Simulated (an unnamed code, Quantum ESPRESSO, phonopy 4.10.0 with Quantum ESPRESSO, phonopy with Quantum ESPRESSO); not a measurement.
**TbSi2 (P6/mmm): what a setting does to phonons from forces**

Aim: how the phonons of TbSi2 (P6/mmm) from displaced cells move with one setting.

Calculated with Quantum ESPRESSO 7.5; DFT PBEsol, scalar-relativistic, plane waves, PseudoDojo norm-conserving, 4f in core pseudopotentials (first level).

This is a report of a sequence of runs, with most program output left out.

**1. The starting structure**

The structure is hexagonal, space group P6/mmm (No. 191). Conventional cell: a = 3.847 Å, b = 3.847 Å, c = 4.146 Å, α = 90.00°, β = 90.00°, γ = 120.00°. Nearest to Tb lie 12 Si at 3.04 Å. Nearest to Si lie 3 Si at 2.22 Å and 6 Tb at 3.04 Å. Farther neighbours are not listed.

**2. A probe with smearing**

A cheap run with smearing and empty bands tells whether the crystal has a gap, which sets the smearing width and the k meshes later on.

This step: DFT PBEsol, scalar-relativistic, plane waves, norm-conserving pseudopotentials, 4f in core (unnamed code).

Input file input.yaml:

```yaml
crystal:
  lattice:
    - [3.847, 0.0, 0.0]
    - [-1.9235, 3.33159973, 0.0]
    - [0.0, 0.0, 4.146]
  atoms:
    - { symbol: Tb, position: [0.0, 0.0, 0.0] }
    - { symbol: Si, position: [0.33333333, 0.66666667, 0.5] }
    - { symbol: Si, position: [0.66666667, 0.33333333, 0.5] }
kpoints:
  mp_grid: { grid: [6, 6, 4] }
hamiltonian:
  xc: pbesol
  pseudopotentials:
    kind: nc
    paw: { Tb: "pseudopotentials/pbe/nc/lanthanide_3plus/Tb.nc.paw" }
scf:
  occupations: { method: gaussian, width: 0.1 }
output:
  forces: true
  stress: true
  eigenvalues: true
```

The run is started by

```bash
dft run input.yaml --threads 2 --pin off --max-ram 5120MiB --backend cpu --events-out ev --progress --plain --runs-dir out
```

Wall time 0.99 s (2 threads of Arm Neoverse V1, shared host); peak memory 0.3 GiB.

Numbers from this step:

```yaml
pressure: 8.059 GPa
volume_per_atom: 17.71 Å³
gap_on_the_k_mesh: 0 eV
```

No gap opens on this mesh, so smearing is kept; the start stands at 8.1 GPa.

**3. Relaxing the cell, Quantum ESPRESSO PBEsol**

A level has its own equilibrium cell, which is sought here. Plane waves with 4f in core potentials: the basis doesn't move with the atoms and converges with the cutoff.

This step: DFT PBEsol, scalar-relativistic, plane waves, PseudoDojo norm-conserving, 4f in core pseudopotentials (Quantum ESPRESSO 7.5).

Input file relax.py:

```python
import os
import numpy as np
from ase.io import read, write
from ase.calculators.espresso import Espresso, EspressoProfile
from ase.constraints import FixSymmetry
from ase.optimize import BFGS
from ase.filters import FrechetCellFilter

def calculator(label):
    return Espresso(profile=EspressoProfile(command='mpirun -n 2 pw.x -nk 2', pseudo_dir=os.path.abspath('pseudo')), directory=label,
                    pseudopotentials={'Tb': 'Tb.upf', 'Si': 'Si.upf'}, kpts=(12, 12, 10),
                    input_data=dict(ecutwfc=52.0, ecutrho=208.0, occupations='smearing', smearing='fd', degauss=0.00735, conv_thr=1e-10,
                                    mixing_beta=0.7, electron_maxstep=200, tprnfor=True, tstress=True, input_dft='pbesol'))

atoms = read('POSCAR')
atoms.set_constraint(FixSymmetry(atoms, symprec=1e-3))
atoms.calc = calculator('relax')
opt = BFGS(FrechetCellFilter(atoms), trajectory='relax.traj')
if not opt.run(fmax=0.002, steps=80):
    raise RuntimeError('relaxation not converged')
print('cell', atoms.cell.cellpar().round(4), 'volume per atom', round(atoms.get_volume() / len(atoms), 4))
```

Input file POSCAR:

```
Tb Si
 1.0000000000000000
     3.8470000000000000    0.0000000000000000    0.0000000000000000
    -1.9235000000000000    3.3315997300000002    0.0000000000000000
     0.0000000000000000    0.0000000000000000    4.1459999999999999
 Tb  Si 
   1   2
Direct
  0.0000000000000000  0.0000000000000000  0.0000000000000000
  0.3333333300000000  0.6666666700000000  0.5000000000000000
  0.6666666700000000  0.3333333300000000  0.5000000000000000
```

The run is started by

```bash
python relax.py
```

The run was cut off at its time limit.

No relaxed cell came of it, so the runs below take the starting cell.

**4. Forces on displaced atoms, k mesh 4×4×3**

At the zone centre all cells move alike, so single atoms of the unit cell are moved, by 0.02 Å along the few directions that symmetry leaves unlike. No relaxation ended before, so this is the starting cell.

Input file forces.py:

```python
import os
import numpy as np
from ase.io import read, write
from ase.calculators.espresso import Espresso, EspressoProfile
from glob import glob

def calculator(label):
    return Espresso(profile=EspressoProfile(command='mpirun -n 2 pw.x -nk 2', pseudo_dir=os.path.abspath('pseudo')), directory=label,
                    pseudopotentials={'Tb': 'Tb.upf', 'Si': 'Si.upf'}, kpts=(4, 4, 3),
                    input_data=dict(ecutwfc=42.0, ecutrho=168.0, occupations='smearing', smearing='fd', degauss=0.00735, conv_thr=1e-10,
                                    mixing_beta=0.7, electron_maxstep=200, tprnfor=True, tstress=False, input_dft='pbesol'))

forces = []
for name in sorted(glob('POSCAR-*')):
    atoms = read(name, format='vasp')
    atoms.calc = calculator(name.replace('POSCAR', 'disp'))
    forces.append(atoms.get_forces())
    print(name, 'energy', round(atoms.get_potential_energy(), 6), 'eV  largest force', round(float(abs(forces[-1]).max()), 5), 'eV/A', flush=True)
np.save('forces.npy', np.array(forces))
```

POSCAR is that of step 3.

Input file displace.py:

```python
import phonopy
from phonopy.interface.calculator import read_crystal_structure, write_supercells_with_displacements

cell, info = read_crystal_structure('POSCAR', interface_mode='vasp')
ph = phonopy.Phonopy(cell, supercell_matrix=[1, 1, 1], primitive_matrix='P')
ph.generate_displacements(distance=0.02)
write_supercells_with_displacements('vasp', ph.supercell, ph.supercells_with_displacements)
ph.save('phonopy_disp.yaml')
print(len(ph.supercells_with_displacements), 'displaced supercells of', len(ph.supercell), 'atoms')
```

The run is started by

```bash
python displace.py
python forces.py
```

The largest force components lie between 0.15 and 0.25 eV/Å.

**5. Force constants by phonopy, k mesh 4×4×3**

Forces over shifts give the constants, symmetry fills in the rest, and the drift of the forces is removed so that the acoustic modes vanish at Γ.

Input file phonons.py:

```python
import numpy as np
import phonopy

ph = phonopy.load('phonopy_disp.yaml', produce_fc=False, is_nac=False)
f = np.load('forces.npy')
ph.forces = f - f.mean(axis=1, keepdims=True)
ph.produce_force_constants()
ph.symmetrize_force_constants()
ph.run_qpoints([[0, 0, 0]])
print('THz', np.round(ph.qpoints.frequencies[0], 3))
ph.set_irreps([0, 0, 0], degeneracy_tolerance=0.05)
ph.show_irreps()
```

The run is started by

```bash
python phonons.py
```

Numbers from this step:

```
highest optical zone-centre mode (no LO-TO term) : 582.5 cm⁻¹
lowest optical zone-centre mode                  : -52.98 cm⁻¹
```

No LO-TO term; unit eigenvectors of the mass-weighted matrix. Modes at Γ, with each element's share of the kinetic energy (negative means imaginary):

```tsv
mode	frequency (cm⁻¹)	Tb %	Si %
1	-53.0	0	100
2	0.0	74	26
3	0.0	74	26
4	0.0	74	26
5	174.7	26	74
6	174.7	26	74
7	260.0	26	74
8	582.5	0	100
9	582.5	0	100
```

Displacements in mode 1 (-53.0 cm⁻¹), the largest set to 1:
```
Tb1  0.00  0.00  0.00
Si2  0.00  0.00  1.00
Si3  0.00  0.00 -1.00
```

Displacements in mode 7 (260.0 cm⁻¹), the largest set to 1:
```
Tb1  0.00  0.00 -0.35
Si2  0.00  0.00  1.00
Si3  0.00  0.00  1.00
```

The lowest optical mode at Γ is imaginary, 53i cm⁻¹.

**6. Displaced cells, k mesh 6×6×5**

Forces are sums over the zone, so the k mesh is scanned at a fixed cell. No relaxation ended before, so this is the starting cell.

Edit forces.py of step 4 so:

```diff
@@ -8,3 +8,3 @@
     return Espresso(profile=EspressoProfile(command='mpirun -n 2 pw.x -nk 2', pseudo_dir=os.path.abspath('pseudo')), directory=label,
-                    pseudopotentials={'Tb': 'Tb.upf', 'Si': 'Si.upf'}, kpts=(4, 4, 3),
+                    pseudopotentials={'Tb': 'Tb.upf', 'Si': 'Si.upf'}, kpts=(6, 6, 5),
                     input_data=dict(ecutwfc=42.0, ecutrho=168.0, occupations='smearing', smearing='fd', degauss=0.00735, conv_thr=1e-10,
```

POSCAR is that of step 4.

displace.py is that of step 4.

The run is started by

```bash
python displace.py
python forces.py
```

The largest force components lie between 0.15 and 0.24 eV/Å.

**7. Force constants by phonopy, k mesh 6×6×5**

phonons.py is that of step 5.

The run is started by

```bash
python phonons.py
```

The highest optical mode goes from 583 cm⁻¹ in the first run to 561 cm⁻¹ in the same cell.

**8. The two compared: Quantum ESPRESSO PBEsol PseudoDojo 42, k 4x4x3 and Quantum ESPRESSO PBEsol PseudoDojo 42, k 6x6x5**

Modes are matched by rank at each shared wavevector, so modes of unlike symmetry can be paired where their order differs.

Numbers from this step:

```
root-mean-square difference : 14.85 cm⁻¹
largest difference          : 21.25 cm⁻¹
```

Mode numbers are those of the first run; the acoustic modes at Γ are left out. Frequencies side by side, by row:

```tsv
q (reciprocal lattice)	mode	Quantum ESPRESSO PBEsol PseudoDojo 42, k 4x4x3 (cm⁻¹)	Quantum ESPRESSO PBEsol PseudoDojo 42, k 6x6x5 (cm⁻¹)
0 0 0	1	-52.98	-70.6
0 0 0	5	174.7	167.7
0 0 0	6	174.7	167.7
0 0 0	7	260	256.5
0 0 0	8	582.5	561.3
0 0 0	9	582.5	561.3
```

The largest difference on the solved modes is 21.2 cm⁻¹, 3.6 % of the first level's highest frequency, between 583 and 561 cm⁻¹ as paired by rank.

**9. Forces on displaced atoms, k mesh 9×9×8**

No relaxation ended before, so this is the starting cell.

Edit forces.py of step 6 so:

```diff
@@ -8,3 +8,3 @@
     return Espresso(profile=EspressoProfile(command='mpirun -n 2 pw.x -nk 2', pseudo_dir=os.path.abspath('pseudo')), directory=label,
-                    pseudopotentials={'Tb': 'Tb.upf', 'Si': 'Si.upf'}, kpts=(6, 6, 5),
+                    pseudopotentials={'Tb': 'Tb.upf', 'Si': 'Si.upf'}, kpts=(9, 9, 8),
                     input_data=dict(ecutwfc=42.0, ecutrho=168.0, occupations='smearing', smearing='fd', degauss=0.00735, conv_thr=1e-10,
```

POSCAR is that of step 6.

displace.py is that of step 6.

The run is started by

```bash
python displace.py
python forces.py
```

The largest force components lie between 0.14 and 0.24 eV/Å.

**10. From forces to phonons, k mesh 9×9×8**

phonons.py is that of step 7.

The run is started by

```bash
python phonons.py
```

The highest optical mode goes from 583 cm⁻¹ in the first run to 566 cm⁻¹ in the same cell.

**11. Side by side: Quantum ESPRESSO PBEsol PseudoDojo 42, k 4x4x3 and Quantum ESPRESSO PBEsol PseudoDojo 42, k 9x9x8**

Modes are paired by rank here, not by symmetry.

Numbers from this step:

* root-mean-square difference: 20.13 cm⁻¹
* largest difference: 42.44 cm⁻¹

Mode numbers are those of the first run; the acoustic modes at Γ are left out. Frequencies side by side, by row:

```tsv
q (reciprocal lattice)	mode	Quantum ESPRESSO PBEsol PseudoDojo 42, k 4x4x3 (cm⁻¹)	Quantum ESPRESSO PBEsol PseudoDojo 42, k 9x9x8 (cm⁻¹)
0 0 0	1	-52.98	-95.42
0 0 0	5	174.7	172.9
0 0 0	6	174.7	172.9
0 0 0	7	260	251.4
0 0 0	8	582.5	566
0 0 0	9	582.5	566
```

The largest difference on the solved modes is 42.4 cm⁻¹, 7.3 % of the first level's highest frequency, between 53i and 95i cm⁻¹ as paired by rank.

**12. Displaced cells, k mesh 12×12×10**

Edit forces.py of step 9 so:

```diff
@@ -8,3 +8,3 @@
     return Espresso(profile=EspressoProfile(command='mpirun -n 2 pw.x -nk 2', pseudo_dir=os.path.abspath('pseudo')), directory=label,
-                    pseudopotentials={'Tb': 'Tb.upf', 'Si': 'Si.upf'}, kpts=(9, 9, 8),
+                    pseudopotentials={'Tb': 'Tb.upf', 'Si': 'Si.upf'}, kpts=(12, 12, 10),
                     input_data=dict(ecutwfc=42.0, ecutrho=168.0, occupations='smearing', smearing='fd', degauss=0.00735, conv_thr=1e-10,
```

POSCAR is that of step 9.

displace.py is that of step 9.

The run is started by

```bash
python displace.py
python forces.py
```

The largest force components lie between 0.14 and 0.23 eV/Å.

**13. From forces to phonons, k mesh 12×12×10**

phonons.py is that of step 10.

The run is started by

```bash
python phonons.py
```

The highest optical mode goes from 583 cm⁻¹ in the first run to 558 cm⁻¹ in the same cell.

**14. Side by side: Quantum ESPRESSO PBEsol PseudoDojo 42, k 4x4x3 and Quantum ESPRESSO PBEsol PseudoDojo 42, k 12x12x10**

Numbers from this step:

```
root-mean-square difference : 21.25 cm⁻¹
largest difference          : 38.35 cm⁻¹
```

Mode numbers are those of the first run; the acoustic modes at Γ are left out. Frequencies side by side, by row:

```tsv
q (reciprocal lattice)	mode	Quantum ESPRESSO PBEsol PseudoDojo 42, k 4x4x3 (cm⁻¹)	Quantum ESPRESSO PBEsol PseudoDojo 42, k 12x12x10 (cm⁻¹)
0 0 0	1	-52.98	-91.33
0 0 0	5	174.7	170.8
0 0 0	6	174.7	170.8
0 0 0	7	260	253.3
0 0 0	8	582.5	558.4
0 0 0	9	582.5	558.4
```

The largest difference on the solved modes is 38.4 cm⁻¹, 6.6 % of the first level's highest frequency, between 53i and 91i cm⁻¹ as paired by rank.

**15. All levels side by side**

Results are set side by side.

Optical modes at the zone centre, no LO-TO term. Levels:

```tsv
level	volume (Å³/atom)	highest (cm⁻¹)	median (cm⁻¹)	lowest optical (cm⁻¹)	imaginary modes
Quantum ESPRESSO PBEsol PseudoDojo 42, k 4x4x3	17.71	582.5	217.4	-53	1
Quantum ESPRESSO PBEsol PseudoDojo 42, k 6x6x5	17.71	561.3	212.1	-70.6	1
Quantum ESPRESSO PBEsol PseudoDojo 42, k 9x9x8	17.71	566	212.2	-95.4	1
Quantum ESPRESSO PBEsol PseudoDojo 42, k 12x12x10	17.71	558.4	212.1	-91.3	1
```

The highest mode spans 558.4 to 582.5 cm⁻¹ over the rows.

**16. Summary of results**

| Quantity | Value |
| --- | --- |
| highest and lowest optical mode, Quantum ESPRESSO PBEsol PseudoDojo 42, k 4x4x3 | 582 and -53 cm⁻¹ |
| highest and lowest optical mode, Quantum ESPRESSO PBEsol PseudoDojo 42, k 6x6x5 | 561 and -71 cm⁻¹ |
| highest and lowest optical mode, Quantum ESPRESSO PBEsol PseudoDojo 42, k 9x9x8 | 566 and -95 cm⁻¹ |
| highest and lowest optical mode, Quantum ESPRESSO PBEsol PseudoDojo 42, k 12x12x10 | 558 and -91 cm⁻¹ |
| highest optical zone-centre mode (no LO-TO term) (first level) | 582.5 cm⁻¹ |

**Reading.** No other member stays within 6 cm⁻¹ of the first run. With Quantum ESPRESSO PBEsol the optical modes of TbSi2 at the zone centre run from 53i to 583 cm⁻¹, so the structure is a saddle point at this level. Every level has imaginary modes at the zone centre, so this structure is a saddle point. Against the first run, k 6x6x5 comes nearest (21.2 cm⁻¹ at most) and k 9x9x8 is farthest (42.4 cm⁻¹). The first run is the reference of this series, not a converged limit; all members share the starting cell, since no relaxation ended. These are harmonic frequencies in the cell as listed, which was not relaxed: anharmonic shifts and linewidths are left out, and soft modes can hang on that cell. Spin-orbit coupling is left out, which can matter for the heavy elements here. In a metal the frequencies hang on the k mesh and the smearing, most of all near Kohn anomalies. The runs are without spin polarisation, although the cell has an odd electron count or an open d or f shell, so a magnetic state was not tested. The 4f electrons are frozen in the core as for a trivalent ion, in files made for PBE, so their moments and any magnetic order are left out.

[Host names and launcher messages were left out of these logs when they were recorded.]

[Logs are printed without paths, hosts, clocks, repeated set-up lines and the standing remarks that a program may print on its own settings, such as how far it seeks lower states.]

[Hosts, paths, dates, database ids (printed as entryN), source tags and the programs' standing remarks are cut or masked in the printed files.]
